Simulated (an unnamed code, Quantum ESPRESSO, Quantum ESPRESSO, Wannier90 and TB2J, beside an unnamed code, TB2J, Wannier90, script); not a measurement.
# TB2J couplings of NiPt3 against the force theorem without a model

How far can couplings from a Wannier model of NiPt3 be trusted?

Calculated with Quantum ESPRESSO, Wannier90 and TB2J, beside the unnamed code; PBE, plane waves, collinear spins.

This account leaves out most program logs.

In doubt: couplings from runs with rigid moments are approximate, which bears on exchange couplings and what follows from them.

### Step 1. The starting structure

The structure is cubic, space group Pm-3m (No. 221). Conventional cell: a = 3.855 Å, b = 3.855 Å, c = 3.855 Å, α = 90.00°, β = 90.00°, γ = 90.00°. Nearest to Ni lie 12 Pt at 2.73 Å. Pt has 4 Ni at 2.73 Å and 8 Pt at 2.73 Å nearest. Farther neighbours are not listed.

Structure file:

```cif
data_structure
_symmetry_space_group_name_H-M 'Pm-3m'
_symmetry_Int_Tables_number 221
_cell_length_a 3.8550
_cell_length_b 3.8550
_cell_length_c 3.8550
_cell_angle_alpha 90.000
_cell_angle_beta 90.000
_cell_angle_gamma 90.000
_cell_volume 57.29
loop_
_atom_site_label
_atom_site_type_symbol
_atom_site_symmetry_multiplicity
_atom_site_Wyckoff_symbol
_atom_site_fract_x
_atom_site_fract_y
_atom_site_fract_z
_atom_site_occupancy
Ni1 Ni 1 a 0.00000 0.00000 0.00000 1
Pt1 Pt 3 c 0.00000 0.50000 0.50000 1
```

The cell is taken from the Materials Project. The cell comes from a database of computed structures and need not be a phase that has been made.

### Step 2. Self-consistent run

Isotropic couplings come from the two spin channels of a collinear state, so this run has no spin–orbit coupling. It also sets the energy scale for the windows.

Starting order: parallel moments.

scf.in reads:

```
&control
  calculation = 'scf', prefix = 'w', outdir = './tmp', pseudo_dir = './pseudo'
/
&system
  ibrav = 0, nat = 4, ntyp = 2
  ecutwfc = 83
  occupations = 'smearing', smearing = 'fd', degauss = 0.003675
  nbnd = 55
  nspin = 2
  starting_magnetization(1) = 0.083
/
&electrons
  conv_thr = 1e-09, mixing_beta = 0.4, mixing_mode = 'plain', electron_maxstep = 100
/
CELL_PARAMETERS angstrom
 3.85503660 0.00000000 0.00000000
 0.00000000 3.85503660 0.00000000
 0.00000000 0.00000000 3.85503660
ATOMIC_SPECIES
 Ni 1.0 Ni.upf
 Pt 1.0 Pt.upf
ATOMIC_POSITIONS crystal
 Ni 0.00000000 0.00000000 0.00000000
 Pt 0.00000000 0.50000000 0.50000000
 Pt 0.50000000 0.00000000 0.50000000
 Pt 0.50000000 0.50000000 0.00000000
K_POINTS automatic
 6 6 6 0 0 0
```

Started as:

```bash
$ OMP_NUM_THREADS=1 mpirun -n 2 pw.x -nk 2 -in scf.in > scf.out
```

Numbers from this step:

| Property | Result |
| --- | --- |
| Fermi energy | 22.10 eV |
| magnetization | 1.06 μB |
| absolute magnetization | 1.14 μB |

Spin moment in the sphere by atom:

| atom | spin moment in the sphere (μB) |
| --- | --- |
| Ni1 | 0.660 |
| Pt2 | 0.145 |
| Pt3 | 0.145 |
| Pt4 | 0.145 |

The run ends ferromagnetic, in the typed pattern.

### Step 3. Non-self-consistent run

This interface needs every point of a uniform mesh, without symmetry, and many empty states for the outer window.

nscf.in reads:

```
&control
  calculation = 'nscf', prefix = 'w', outdir = './tmp', pseudo_dir = './pseudo', verbosity = 'low'
/
&system
  ibrav = 0, nat = 4, ntyp = 2
  ecutwfc = 83
  occupations = 'smearing', smearing = 'fd', degauss = 0.003675
  nbnd = 90
  nspin = 2
  starting_magnetization(1) = 0.083
  nosym = .true., noinv = .true.
/
&electrons
  conv_thr = 1e-09, mixing_beta = 0.4, mixing_mode = 'plain', electron_maxstep = 100, diago_full_acc = .true.
/
CELL_PARAMETERS angstrom
 3.85503660 0.00000000 0.00000000
 0.00000000 3.85503660 0.00000000
 0.00000000 0.00000000 3.85503660
ATOMIC_SPECIES
 Ni 1.0 Ni.upf
 Pt 1.0 Pt.upf
ATOMIC_POSITIONS crystal
 Ni 0.00000000 0.00000000 0.00000000
 Pt 0.00000000 0.50000000 0.50000000
 Pt 0.50000000 0.00000000 0.50000000
 Pt 0.50000000 0.50000000 0.00000000
K_POINTS crystal
64
 0.0000000000 0.0000000000 0.0000000000 0.01562500
 0.0000000000 0.0000000000 0.2500000000 0.01562500
 0.0000000000 0.0000000000 0.5000000000 0.01562500
 ... (the rest of the uniform mesh)
```

Started as:

```bash
$ OMP_NUM_THREADS=1 mpirun -n 2 pw.x -nk 2 -in nscf.in > nscf.out
```

### Step 4. The interface to Wannier90, spin up

Overlaps and projections are written for Wannier90; the same call with spin_component = 'down' serves the other channel.

pw2wan.in reads:

```
&inputpp
  outdir = './tmp', prefix = 'w', seedname = 'w_up'
  write_mmn = .true., write_amn = .true., spin_component = 'up'
/
```

Started as:

```bash
$ OMP_NUM_THREADS=1 mpirun -n 2 pw2wannier90.x -in pw2wan.in > pw2wannier90_up.out
```

### Step 5. Wannier90, spin up

The subspace is chosen for smoothness across the zone with the frozen states kept; with no localisation steps the functions are the projections of the trial orbitals on that subspace.

w_up.win reads:

```
num_wann = 36
num_bands = 74
exclude_bands = 1-16
dis_win_max = 65.76
dis_froz_max = 25.1
dis_num_iter = 200
dis_conv_tol = 1e-7
dis_mix_ratio = 0.8
num_iter = 0
conv_tol = 1e-6
conv_window = 4
num_print_cycles = 50
guiding_centres = true
write_hr = true
write_xyz = true
begin projections
f=0.000000,0.000000,0.000000:s;p;d
f=0.000000,0.500000,0.500000:s;p;d
f=0.500000,0.000000,0.500000:s;p;d
f=0.500000,0.500000,0.000000:s;p;d
end projections
begin unit_cell_cart
ang
 3.85503660 0.00000000 0.00000000
 0.00000000 3.85503660 0.00000000
 0.00000000 0.00000000 3.85503660
end unit_cell_cart
begin atoms_frac
Ni 0.00000000 0.00000000 0.00000000
Pt 0.00000000 0.50000000 0.50000000
Pt 0.50000000 0.00000000 0.50000000
Pt 0.50000000 0.50000000 0.00000000
end atoms_frac
mp_grid = 4 4 4
begin kpoints
 0.0000000000 0.0000000000 0.0000000000
 0.0000000000 0.0000000000 0.2500000000
 0.0000000000 0.0000000000 0.5000000000
 ... (the rest of the uniform mesh)
end kpoints
```

Started as:

```bash
$ OMP_NUM_THREADS=1 mpirun -n 2 wannier90.x w_up > wannier90_up.out
```

Read from the output:

```yaml
gauge_invariant_spread: 25.81 Å²
diagonal_spread: 0 Å²
off_diagonal_spread: 19.75 Å²
total_spread: 45.57 Å²
```

Interpolated by postw90 (geninterp) along a path through the zone, the model misses the run's bands near the Fermi energy by 4.2 meV r.m.s. (21 meV at most).

### Step 6. Wannier90, spin down

w_dn.win is the same file as w_up.win; the overlaps are those of the other spin channel.

Started as:

```bash
$ OMP_NUM_THREADS=1 mpirun -n 2 wannier90.x w_dn > wannier90_dn.out
```

This step gave:

```yaml
gauge_invariant_spread: 25.86 Å²
diagonal_spread: 0 Å²
off_diagonal_spread: 19.76 Å²
total_spread: 45.62 Å²
```

Interpolated by postw90 (geninterp) along a path through the zone, the model misses the run's bands near the Fermi energy by 4.6 meV r.m.s. (36 meV at most).

### Step 7. Couplings by TB2J, mesh 7×7×7

TB2J builds Green's functions from the two spin models and rotates the on-site exchange splitting of each magnetic atom.

Started as:

```bash
$ OMP_NUM_THREADS=1 wann2J.py --posfile POSCAR --efermi 22.1006 --kmesh 7 7 7 --elements Ni --prefix_up w_up --prefix_down w_dn --emin -11.2 --nz 60 --rcut 8 --np 1 --output_path TB2J_results > tb2j.out
```

exchange.out, its first lines:

```text
==========================================================================================
Information:
Exchange parameters generated by TB2J 0.9.22
 Input from collinear Wannier90 data.
 Tight binding data from ./.
 Prefix of wannier function files:w_up and w_dn.
Warning: Please check if the noise level of Wannier function Hamiltonian to make sure it is much smaller than the exchange values.

Wannier90 WS interpolation: global ndegen Wigner-Seitz weights (scheme 1).

==========================================================================================
Cell (Angstrom):
3.85503660  0.00000000  0.00000000
0.00000000  3.85503660  0.00000000
0.00000000  0.00000000  3.85503660

==========================================================================================
Atoms:
(Note: charge and magmoms only count the wannier functions.)
Atom number        x             y             z       w_charge  w_magmom
Ni1             0.00000000    0.00000000    0.00000000   10.2835    0.5234
Pt1             0.00000000    1.92751830    1.92751830    9.9612    0.1313
Pt2             1.92751830    0.00000000    1.92751830    9.9612    0.1313
Pt3             1.92751830    1.92751830    0.00000000    9.9612    0.1313
Total                                                    40.1672    0.9174

==========================================================================================
Orbitals used in decomposition:
The name of the orbitals for the decomposition:
Ni1 : ['orb_1', 'orb_2', 'orb_3', 'orb_4', 'orb_5', 'orb_6', 'orb_7', 'orb_8', 'orb_9']

==========================================================================================
Exchange:
    i      j          R        J_iso(meV)          vector          distance(A)
----------------------------------------------------------------------------------------
   Ni1   Ni1   ( -1,   0,   0)  0.3334   (-3.855,  0.000,  0.000)  3.855
J_iso:  0.3334
Combined J tensor (meV) [J = Jiso*I + DMI_antisymmetric + Jani_symmetric]:
[[0.333 0.    0.   ]
 [0.    0.333 0.   ]
 [0.    0.    0.333]]
----------------------------------------------------------------------------------------
   Ni1   Ni1   (  0,  -1,   0)  0.3334   ( 0.000, -3.855,  0.000)  3.855
J_iso:  0.3334
Combined J tensor (meV) [J = Jiso*I + DMI_antisymmetric + Jani_symmetric]:
[[0.333 0.    0.   ]
 [0.    0.333 0.   ]
 [0.    0.    0.333]]
----------------------------------------------------------------------------------------
   Ni1   Ni1   (  0,   0,  -1)  0.3334   ( 0.000,  0.000, -3.855)  3.855
J_iso:  0.3334
Combined J tensor (meV) [J = Jiso*I + DMI_antisymmetric + Jani_symmetric]:
[[0.333 0.    0.   ]
 [0.    0.333 0.   ]
 [0.    0.    0.333]]
----------------------------------------------------------------------------------------
   Ni1   Ni1   (  0,   0,   1)  0.3334   ( 0.000,  0.000,  3.855)  3.855
J_iso:  0.3334
Combined J tensor (meV) [J = Jiso*I + DMI_antisymmetric + Jani_symmetric]:
[[0.333 0.    0.   ]
```

### Step 8. The force theorem without a model

The same theorem can be summed over the plane-wave states with the whole exchange field, which needs no model and serves as the reference.

input.yaml reads:

```yaml
crystal:
  lattice:
    - [3.8550366, 0.0, 0.0]
    - [0.0, 3.8550366, 0.0]
    - [0.0, 0.0, 3.8550366]
  atoms:
    - { symbol: Ni, position: [0.0, 0.0, 0.0], spin: 1.0 }
    - { symbol: Pt, position: [0.0, 0.5, 0.5] }
    - { symbol: Pt, position: [0.5, 0.0, 0.5] }
    - { symbol: Pt, position: [0.5, 0.5, 0.0] }
magnetization:
  spin_polarized: true
kpoints:
  mp_grid: { grid: [6, 6, 6] }
scf:
  occupations: { method: fermi_dirac, width: 0.1 }
  max_iter: 120
hamiltonian:
  xc: pbe
output:
  eigenstates:
    nscf_kmesh: { grid: [7, 7, 7] }
    top_band: c108
    exchange_couplings: { magnetic: [{ species: Ni }], moments: rigid }
```

Started as:

```bash
$ dft run input.yaml --threads 2 --pin off --max-ram 5120MiB --backend cpu --events-out ev --progress --plain --runs-dir out
```

Run time: 17 s. Hardware: 2 threads; peak memory 0.48 GiB.

Both sets by shell (meV; means, or a range where the pairs of a shell differ clearly):

```csv
pair,distance (Å),pairs,TB2J,without a model
Ni-Ni,3.855,6,0.333,-0.0200
Ni-Ni,5.452,12,0.501,0.672
Ni-Ni,6.677,8,-0.125,-0.105
```

### Step 9. What came out

```
J of Ni-Ni at 5.452 Å, TB2J (E = −Σ J e·e, ordered pairs) : 0.501 meV
J of Ni-Ni at 5.452 Å, without a model                    : 0.672 meV
r.m.s. difference over the listed pairs                   : 45 % of the reference
```

For the strongest shell of the reference, Ni-Ni at 5.452 Å, TB2J gives 0.501 meV and the sum without a model 0.672 meV; over all listed pairs the two differ by 45 % of the reference (r.m.s.). The TB2J set misses by more than a quarter, so it isn't confirmed. TB2J takes the on-site part of the exchange splitting and leaves out spin-dependent hoppings, so its couplings hang on the Wannier functions; known faults of TB2J with misplaced Wannier centres can add to a miss. The reference is free of that choice, but its convergence in the mesh wasn't tested. Potentials (norm-conserving and PAW), meshes and smearings (0.05 and 0.1 eV) differ too, and the largest site moments are 0.66 and 0.61 μB. Both rotate rigid moments at a frozen potential, which can miss size and sign. The typed state was kept; it was not shown to be the lowest, and a real sample may order otherwise.

[Logs and program files are shortened in this print: banners, set-up blocks, solver, clock and traceback lines can be left out without a mark of their own.]

[Logs are printed without paths, hosts, clocks, repeated set-up lines and the standing remarks that a program may print on its own settings, such as how far it seeks lower states.]

[Hosts, paths, dates, database ids (printed as entryN), source tags and the programs' standing remarks are cut or masked in the printed files.]

[Where a cell is said to come from a database of computed structures, the database is the Materials Project.]

[Lattice constants of own cells that a recipe calls measured were typed without a cited source.]

[This study's Quantum ESPRESSO runs used version 7.5.]
